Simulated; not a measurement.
# One crystal, many levels of theory: WSe2 (layered bulk) (P6_3/mmc)

Aim: the gap of WSe2 (layered bulk) (P6_3/mmc) at several levels of theory on one structure, with the time that each takes.

Main program and level: unnamed code; density functionals, hybrids and G0W0, plane waves, PAW.

**What was measured.**

- Gap 1.65 eV: direct gap (A transition); photoreflectance; 295 K; bulk crystal (commercial Bridgman-grown bulk crystal) (“Photoacoustic and modulated reflectance studies of indirect and direct band gap in van der Waals crystals”, 2017, pmc:5684221).

- Gap 1.3 eV: indirect gap, valence band maximum at Gamma to conduction band minimum at Q (between Gamma and K); time-resolved ARPES, 1.59 eV pump and 30 eV probe; bulk crystal (“Time-resolved XUV ARPES with tunable 24–33 eV laser pulses at 30 meV resolution”, 2019, pmc:6684652).

- Gap 1.614 eV: optical gap from dominant PL peak (768 nm); photoluminescence, 532 nm excitation; 300 K; film (about 10 nm thick film by selenisation of sputtered W on SiO2/Si) (“Growth of Large Area WSe2 and Observation of Photogenerated Inversion Layer in DMOS Configuration”, 2024, arxiv:2410.19127).

## (1) The structure

Symmetry: P6_3/mmc, No. 194, hexagonal system. The conventional cell has a = 3.231 Å, b = 3.231 Å, c = 12.414 Å, α = 90.00°, β = 90.00°, γ = 120.00°. W has 6 Se at 2.51 Å nearest. Nearest to Se lie 3 W at 2.51 Å. Farther neighbours and most contacts between anions are not listed.

The structure was relaxed with PBEsol-D3(BJ). The runs that relaxed it are not among those shown. Spin-orbit coupling is left out unless a step names it.

The logs state that the PAW files were generated under PBE.

## (2) PBEsol on the 12×12×2 mesh

Levels along a band path and on the mesh show where this functional puts the band edges.

This step: DFT, PBEsol, plane waves, PAW; PAW set soft_1.

input.yaml

```yaml
crystal:
  lattice:
    - [3.2306754271, 0.0, 0.0]
    - [-1.6153377135, 2.7978469912, 0.0]
    - [0.0, 0.0, 12.4136638]
  atoms:
    - { symbol: W, position: [0.3333333333, 0.6666666667, 0.25] }
    - { symbol: Se, position: [0.6666666667, 0.3333333333, 0.3854146476] }
    - { symbol: Se, position: [0.6666666667, 0.3333333333, 0.1145853524] }
    - { symbol: W, position: [0.6666666667, 0.3333333333, 0.75] }
    - { symbol: Se, position: [0.3333333333, 0.6666666667, 0.8854146476] }
    - { symbol: Se, position: [0.3333333333, 0.6666666667, 0.6145853524] }
kpoints:
  mp_grid: { grid: [12, 12, 2] }
  band_path:
    path:
      - [[0.0, 0.0, 0.0], [0.5, 0.0, 0.0], [0.33333333, 0.33333333, 0.0], [0.0, 0.0, 0.0], [0.0, 0.0, 0.5], [0.5, 0.0, 0.5], [0.33333333, 0.33333333, 0.5], [0.0, 0.0, 0.5]]
      - [[0.5, 0.0, 0.5], [0.5, 0.0, 0.0]]
      - [[0.33333333, 0.33333333, 0.5], [0.33333333, 0.33333333, 0.0]]
    npoints: 10
hamiltonian:
  xc: pbesol
  pseudopotentials: { kind: paw, paw: { folder: soft_1 }, xc_functional: pbe }
scf:
  occupations: { method: fermi_dirac, width: 0.02 }
  n_extra_bands: 6
output:
  eigenvalues: true
  forces: true
  stress: true
  write_density: true
  write_potential: true
  elf: true
  volumetric_format: npy
```

On the command line:

```
$ dft run input.yaml --threads 3 --pin off --max-ram 92160MiB --backend cuda --events-out ev --progress --plain --runs-dir out --devices 1 --max-vram 13GiB
```

Numbers of over 12 decimals in the logs are rounded to 6 here.

The log of the run:

```text
scf.n_extra_bands = 6 over 46 filled bands (N_el = 92.0): the run solves 52 bands
GPUs: using 1 of 1 available (devices: 1).
Engine: dft, x86_64-unknown-linux-gnu
Pseudopotentials: kind: paw
Pseudopotential: W, paw, valence charge 14, recommended cutoff 420 eV (normal), soft_1/W.paw
Pseudopotential: Se, paw, valence charge 16, recommended cutoff 420 eV (normal), soft_1/Se.paw
Functional definition: PBEsol
  exchange = pbesol_x
  correlation = pbesol_c
device memory: the entry about to start is reckoned to put 4.0 GiB on a device that reports 50.9 GiB free (of which the cap on the GPU budget leaves the run 13.0 GiB)
GPU FFT provider: cuFFT
GPU libraries: cuBLAS 13.8.2, cuFFT 12.4.0, cuSOLVER 12.3.4
Crystal: 6 atoms, lattice volume = 112.206 Å³
Basis set: ecut = 420 eV, 2249 PW (Γ), exchange–correlation on 48×48×180 points (8 copies of the dense FFT grid, shifted against one another)
Bands: 52, of which v1, the nominal top of the filled ones, is band 46 counted from 1 (45 counted from 0)
Symmetry: 24 space group operations
Space group: P63/mmc (ITA 194), of the structure as read, at distance tolerance 4.8e-5 Å
k-points: 38 of 288
Non-local potential: W, projectors of the file, l = 0: 3, l = 1: 2, l = 2: 2, l = 3: 1
Non-local potential: Se, projectors of the file, l = 0: 2, l = 1: 2, l = 2: 3, l = 3: 1
PAW form: soft (Blöchl's): semilocal exchange-correlation on the pseudo side does not see the compensation charge
PAW frozen core: W, regenerated for the run's functional, and the local potential with it (the file was generated under x = pbe(κ = 0.804, μ = 0.219515), c = pbe(β = 0.066725))
PAW frozen core: Se, regenerated for the run's functional, and the local potential with it (the file was generated under x = pbe(κ = 0.804, μ = 0.219515), c = pbe(β = 0.066725))
PAW one-centre angular grid: W, 590 points (default); XC on 64 Gauss nodes
PAW one-centre angular grid: Se, 590 points (default); XC on 64 Gauss nodes
Initial density: superposition of atomic densities (chi_scale 0.1, normalization cell, long waves kept (reshape's long-wave potential 0.03 eV rms))
Initial wavefunctions: pseudopotential atomic-orbital guess
GPU buffer pool allocated for 51840 grid points (all kernels)
GPU transforms: local potential and band sums: pruned to the plane-wave sphere, on 24×24×90
Functional: x = pbesol(κ = 0.804, μ = 0.123457), c = pbesol(β = 0.046)
SCF iter   1: F=—  HF=-42216.791955 eV  |F-HF|=—  |Δ(HF+E_count)|=         —  Δρ=3.98e-2  dr2=6.87e0  ethr=3.10e-3  ⟨swp⟩=6.0  Hψ=6991  notcnv=0
preconditioner: auto → Resta (q_TF=auto, 2.639 Å⁻¹)  ε∞=7.7  [insulator: Δε(μ)=0.749 eV  Ē_g=8.102 eV  σ=0.020 eV  W_gap=1.00  n_scr=40 (ndim 8)  ℏωp=21.0 eV  f_vac=0.005  D(μ)=0.00/eV (n_scr^D=0)  ε∞_Penn≈7.7]
SCF iter   2: F=—  HF=-42215.887241 eV  |F-HF|=—  |Δ(HF+E_count)|=   9.05e-1  Δρ=2.21e-2  dr2=1.95e0  ethr=3.10e-3  ⟨swp⟩=2.2  Hψ=2664  notcnv=0
SCF iter   3: F=—  HF=-42215.492417 eV  |F-HF|=—  |Δ(HF+E_count)|=   3.95e-1  Δρ=3.99e-3  dr2=2.27e-2  ethr=2.12e-3  ⟨swp⟩=2.8  Hψ=2795  notcnv=0
SCF iter   4: F=—  HF=-42215.489542 eV  |F-HF|=—  |Δ(HF+E_count)|=   2.87e-3  Δρ=1.19e-3  dr2=2.82e-3  ethr=2.47e-5  ⟨swp⟩=2.0  Hψ=4223  notcnv=0  defer=19
SCF iter   5: F=—  HF=-42215.488656 eV  |F-HF|=—  |Δ(HF+E_count)|=   8.86e-4  Δρ=5.47e-4  dr2=5.34e-4  ethr=3.06e-6  ⟨swp⟩=2.0  Hψ=3836  notcnv=0  defer=19
SCF iter   6: F=—  HF=-42215.489013 eV  |F-HF|=—  |Δ(HF+E_count)|=   3.56e-4  Δρ=1.74e-4  dr2=3.53e-5  ethr=5.81e-7  ⟨swp⟩=2.0  Hψ=3629  notcnv=0  defer=19
SCF iter   7: F=—  HF=-42215.489003 eV  |F-HF|=—  |Δ(HF+E_count)|=   9.48e-6  Δρ=5.45e-5  dr2=2.61e-6  ethr=3.83e-8  ⟨swp⟩=2.3  Hψ=3410  notcnv=0  defer=19
SCF iter   8: F=-42215.489006 eV  HF=-42215.489006 eV  |F-HF|=1.16e-7  |Δ(HF+E_count)|=   2.56e-6  Δρ=1.14e-5  dr2=9.31e-8  ethr=1.09e-10  ⟨swp⟩=10.6  Hψ=16568  notcnv=0
SCF 1 converged in 8 iterations: F = -42215.489006 eV  dr2 = 9.31e-8
[...]
device memory: the entry about to start is reckoned to put 2.5 GiB on a device that reports 48.8 GiB free (of which the cap on the GPU budget leaves the run 13.0 GiB)
NSCF: frozen V_eff on 93 k-points
SCF converged after 8 iterations
Free energy (F): -42215.489006 eV
Harris-Foulkes:  -42215.489006 eV  (|F-HF|=1.16e-7)
Internal energy: -42215.489006 eV  (E = F + TS)
E sigma→0 (E₀):  -42215.489006 eV
Fermi energy:    14.318520 eV
--- Per-component energies (eV) ---
  E_band       = -1603.288465
  E_kinetic    = 1295.701743
  E_local      = -11272.069695  (includes V_loc(G=0)·N_el)
  E_nonlocal   = -1455.827394
  E_hartree    = 5871.514231
  E_xc         = -874.490223
  E_vxc        = -829.481238  (∫ρ·V_xc dr)
  E_paw        = -25247.280162  (= ΣΔE_a)
  E_vpaw       = -1084.637156  (= ΣTr[D̂ρ^β])
  E_aug_tail   = -0.001149  (compensation charges beyond the density's cutoff)
  E_ewald      = -10537.513880
  E_core_change = 4.477523  (= ΣΔE_core)
  E_smearing   = -0.000000  (= −TS)
  E_closure    = 0.000000  (closes the sum)
  Σ components = -42215.489006   (vs F -42215.489006, Δ=0.00e0)
--- Forces (eV/Å), atoms counted from 1 ---
  atom   1  W     -0.00000000     0.00000000     0.00000000
  atom   2  Se     0.00000000    -0.00000000    -0.01572896
  atom   3  Se     0.00000000    -0.00000000     0.01572896
  atom   4  W      0.00000000    -0.00000000     0.00000000
  atom   5  Se    -0.00000000     0.00000000    -0.01572896
  atom   6  Se    -0.00000000     0.00000000     0.01572896
  max |Σ_I F_I| component: 1.39e-17 eV/Å
--- Stress (GPa, compression-positive) ---
        4.140330      -0.000000       0.000000
       -0.000000       4.140330       0.000000
        0.000000       0.000000       4.257871
  P = ⅓ Tr σ = 4.1795 GPa (41.795 kbar)
--- Band table (eV; the first three rows and the last of 38) ---
  k-point 0: bands = [... 42 lower, 12.5041, 12.5093, 13.2007, 13.9836, 16.6451, 16.6451, 16.6619, 16.6619, ... 2 higher]
  k-point 1: bands = [... 42 lower, 12.4531, 12.4531, 13.7970, 13.7970, 16.6339, 16.6339, 16.6339, 16.6339, ... 2 higher]
  k-point 2: bands = [... 42 lower, 12.4176, 12.5533, 13.2999, 13.7611, 16.4284, 16.4716, 16.4891, 16.5055, ... 2 higher]
  k-point 37: bands = [... 42 lower, 11.0054, 11.0054, 13.4789, 13.4789, 15.4107, 15.4107, 16.1625, 16.1625, ... 2 higher]
```

The job ended after 11 s (1 × NVIDIA H100 80GB HBM3 (shared by 6 runs) with 3 threads of AMD EPYC 7R13 (Zen 3), shared host; peak memory 1 GiB).

Numbers from this step:

- pressure: 4.180 GPa
- filled bands: 46
- gap: 0.7057 eV
- valence top at: Γ
- conduction bottom at: k = (0.167, 0.167, 0.000)
- least direct gap: 1.653 eV

Over mesh and path the gap is 0.706 eV, from k = Γ to k = (0.167, 0.167, 0.000). The least direct gap found is 1.653 eV, at k = (0.333, 0.333, 0.000). The pressure in this cell is 4 GPa; the cell is kept.

## (3) PBEsol+SOC on the 12×12×2 mesh

This run has two-component orbitals with spin-orbit coupling.

This step: DFT, PBEsol with spin-orbit coupling, plane waves, PAW; PAW set soft_1.

input.yaml

```yaml
crystal:
  lattice:
    - [3.2306754271, 0.0, 0.0]
    - [-1.6153377135, 2.7978469912, 0.0]
    - [0.0, 0.0, 12.4136638]
  atoms:
    - { symbol: W, position: [0.3333333333, 0.6666666667, 0.25] }
    - { symbol: Se, position: [0.6666666667, 0.3333333333, 0.3854146476] }
    - { symbol: Se, position: [0.6666666667, 0.3333333333, 0.1145853524] }
    - { symbol: W, position: [0.6666666667, 0.3333333333, 0.75] }
    - { symbol: Se, position: [0.3333333333, 0.6666666667, 0.8854146476] }
    - { symbol: Se, position: [0.3333333333, 0.6666666667, 0.6145853524] }
kpoints:
  mp_grid: { grid: [12, 12, 2] }
  band_path:
    path:
      - [0.0, 0.0, 0.0]
      - [0.5, 0.0, 0.0]
      - [0.33333333, 0.33333333, 0.0]
      - [0.0, 0.0, 0.5]
      - [0.5, 0.0, 0.5]
      - [0.33333333, 0.33333333, 0.5]
      - [0.1666666667, 0.1666666667, 0.0]
    npoints: 1
hamiltonian:
  xc: pbesol
  pseudopotentials: { kind: paw_fr, paw: { folder: soft_1 }, xc_functional: pbe }
scf:
  occupations: { method: fermi_dirac, width: 0.02 }
  n_extra_bands: 12
magnetization:
  noncollinear: true
  spin_orbit: true
output:
  eigenvalues: true
  forces: true
  stress: true
```

The log of the run:

```text
[...]
GPUs: using 1 of 1 available (devices: 1).
[...]
non-collinear run that drives no moment, with spin-orbit: no starting moment large enough to seed its density (crystal.atoms[].spin), no starting occupations that ask for one, no magnetisation constraint and no magnetic field, so the semilocal B_xc is pinned to zero
[...]
GPU FFT provider: cuFFT
GPU libraries: cuBLAS 13.8.2, cuFFT 12.4.0, cuSOLVER 12.3.4
Crystal: 6 atoms, lattice volume = 112.206 Å³
Basis set: ecut = 420 eV, 2249 PW (Γ), exchange–correlation on 48×48×180 points (8 copies of the dense FFT grid, shifted against one another)
Bands: 104, of which v1, the nominal top of the filled ones, is band 92 counted from 1 (91 counted from 0)
Symmetry: 24 space group operations + 24 with time reversal
[...]
k-points: 38 of 288
[...]
atom   2  Se     0.00000000    -0.00000000    -0.00324070
  atom   3  Se     0.00000000    -0.00000000     0.00324070
  atom   4  W      0.00000000    -0.00000000     0.00000000
  atom   5  Se    -0.00000000     0.00000000    -0.00324070
  atom   6  Se    -0.00000000     0.00000000     0.00324070
  max |Σ_I F_I| component: 3.06e-17 eV/Å
--- Stress (GPa, compression-positive) ---
        4.120708       0.000000       0.000000
       -0.000000       4.120708       0.000000
        0.000000       0.000000       4.328853
  P = ⅓ Tr σ = 4.1901 GPa (41.901 kbar)
--- Band table (eV; the first three rows and the last of 38) ---
  k-point 0: bands = [... 88 lower, 13.1837, 13.1837, 14.0523, 14.0523, 16.4710, 16.4710, 16.5653, 16.5653, ... 8 higher]
  k-point 1: bands = [... 88 lower, 13.8478, 13.8478, 13.8478, 13.8478, 16.4863, 16.4863, 16.4863, 16.4863, ... 8 higher]
  k-point 2: bands = [... 88 lower, 13.2904, 13.2904, 13.8215, 13.8215, 16.3557, 16.3557, 16.4219, 16.4219, ... 8 higher]
  k-point 37: bands = [... 88 lower, 13.2807, 13.2807, 13.6948, 13.6948, 15.3406, 15.3406, 15.4034, 15.4034, ... 8 higher]
[key lines of the parts left out:]
SCF converged after 9 iterations
Magnetization: |M| = 0.0000 μB,  M = (+0.0000, +0.0000, +0.0000) μB
Free energy (F): -42264.381745 eV
Fermi energy:    14.354507 eV
```

Wall time 17 s (1 × NVIDIA H100 80GB HBM3 (shared by 6 runs) with 3 threads); peak memory 1.1 GiB; 27 s of CPU time.

This step gave:

```
pressure             : 4.190 GPa
gap                  : 0.6405 eV
valence top at       : Γ
conduction bottom at : k = (0.167, 0.167, 0.000)
least direct gap     : 1.356 eV
```

Over mesh and listed points the gap is 0.640 eV, from k = Γ to k = (0.167, 0.167, 0.000). The least direct gap found is 1.356 eV, at k = (0.333, 0.333, 0.000). The pressure in this cell is 4 GPa; the cell is kept. PBEsol+SOC against PBEsol: 0.640 − 0.706 = −0.066 eV, with the same mesh, set of files (read in its fully relativistic form for the spin-orbit run) and cutoff, and both edges at the same k points. The spin-orbit run sees mesh and listed points alone, so its gap is an upper bound: the coupling can move an edge off these points, and the change over the zone, its sign included where it is small, is not known.

## (4) HSE06 on the 6×6×2 mesh

HSE06 mixes in a quarter of exact exchange at short range.

This step: DFT, HSE06, plane waves, PAW; PAW set soft_1.

Changes to input.yaml since step 3:

```diff
@@ -13,3 +13,3 @@
 kpoints:
-  mp_grid: { grid: [12, 12, 2] }
+  mp_grid: { grid: [6, 6, 2] }
   band_path:
@@ -25,13 +25,8 @@
 hamiltonian:
-  xc: pbesol
-  pseudopotentials: { kind: paw_fr, paw: { folder: soft_1 }, xc_functional: pbe }
+  xc: hse06
+  pseudopotentials: { kind: paw, paw: { folder: soft_1 } }
 scf:
-  occupations: { method: fermi_dirac, width: 0.02 }
-  n_extra_bands: 12
-magnetization:
-  noncollinear: true
-  spin_orbit: true
+  occupations: { method: fixed }
+  n_extra_bands: 6
 output:
   eigenvalues: true
-  forces: true
-  stress: true
```

The log of the run:

```text
[...]
GPUs: using 1 of 1 available (devices: 1).
[...]
davidson cushion auto → on  (no smearing: the cushion is to keep the highest requested band from converging to the state above it; pin scf.eigensolver.cushion to override)
[...]
GPU FFT provider: cuFFT
GPU libraries: cuBLAS 13.8.2, cuFFT 12.4.0, cuSOLVER 12.3.4
Crystal: 6 atoms, lattice volume = 112.206 Å³
Basis set: ecut = 420 eV, 2249 PW (Γ)
[...]
Fermi energy:    13.837249 eV
[...]
--- Band table (eV; the first three rows and the last of 14) ---
  k-point 0: bands = [... 42 lower, 12.1569, 12.2084, 12.8126, 13.8372, 17.0910, 17.0910, 17.1135, 17.1135, ... 2 higher]
  k-point 1: bands = [... 42 lower, 12.0976, 12.0976, 13.5909, 13.5909, 17.0907, 17.0907, 17.0907, 17.0907, ... 2 higher]
  k-point 2: bands = [... 42 lower, 11.6206, 12.2931, 12.5944, 12.9072, 15.9995, 16.5217, 16.6818, 16.7349, ... 2 higher]
  k-point 13: bands = [... 42 lower, 10.4210, 10.4210, 13.2951, 13.2951, 15.7270, 15.7270, 16.6397, 16.6397, ... 2 higher]
[key lines of the parts left out:]
Free energy (F): -42659.058408 eV
```

Run time: 34 s. Hardware: 1 × NVIDIA H100 80GB HBM3 (shared by 6 runs) with 3 threads; peak memory 1.5 GiB; 59 s of CPU time.

This step gave:

```
gap                     : 1.172 eV
valence top at          : Γ
conduction bottom at    : k = (0.167, 0.167, 0.000)
least direct gap        : 2.167 eV
exact-exchange fraction : 0.25
```

Over mesh and listed points the gap is 1.172 eV, from k = Γ to k = (0.167, 0.167, 0.000). The least direct gap found is 2.167 eV, at k = (0.333, 0.333, 0.000). HSE06 against PBEsol: 1.172 − 0.706 = +0.466 eV. The runs also differ in mesh (12×12×2 and 6×6×2), so how much of this comes from the functional alone is not known.

[end of part 1 of 2]

[Paths, hosts, dates, memory and timing lines, banners, echoed tables and standing remarks are left out of the program output.]

[Logs are printed without paths, hosts, clocks, repeated set-up lines and the standing remarks that a program may print on its own settings, such as how far it seeks lower states.]

[Runs of the session that timed out or met a known fault of the program may be left out.]

[Cells called generated may have been cut or substituted from an entry of the Crystallography Open Database or the Materials Project.]

[Hosts, paths, dates, database ids (printed as entryN), source tags and the programs' standing remarks are cut or masked in the printed files.]

[Where an RPA ε∞ is given, it is that of the G0W0 mesh and is not shown converged in it. Names of k-points follow the symmetry that the program found, which can be lower than the space group named. Band edges on a path are those of the sampled points; other points can move an edge, and change direct to indirect where valleys lie close.]

[Hybrid gaps are those of their k-mesh and are not shown converged in it.]
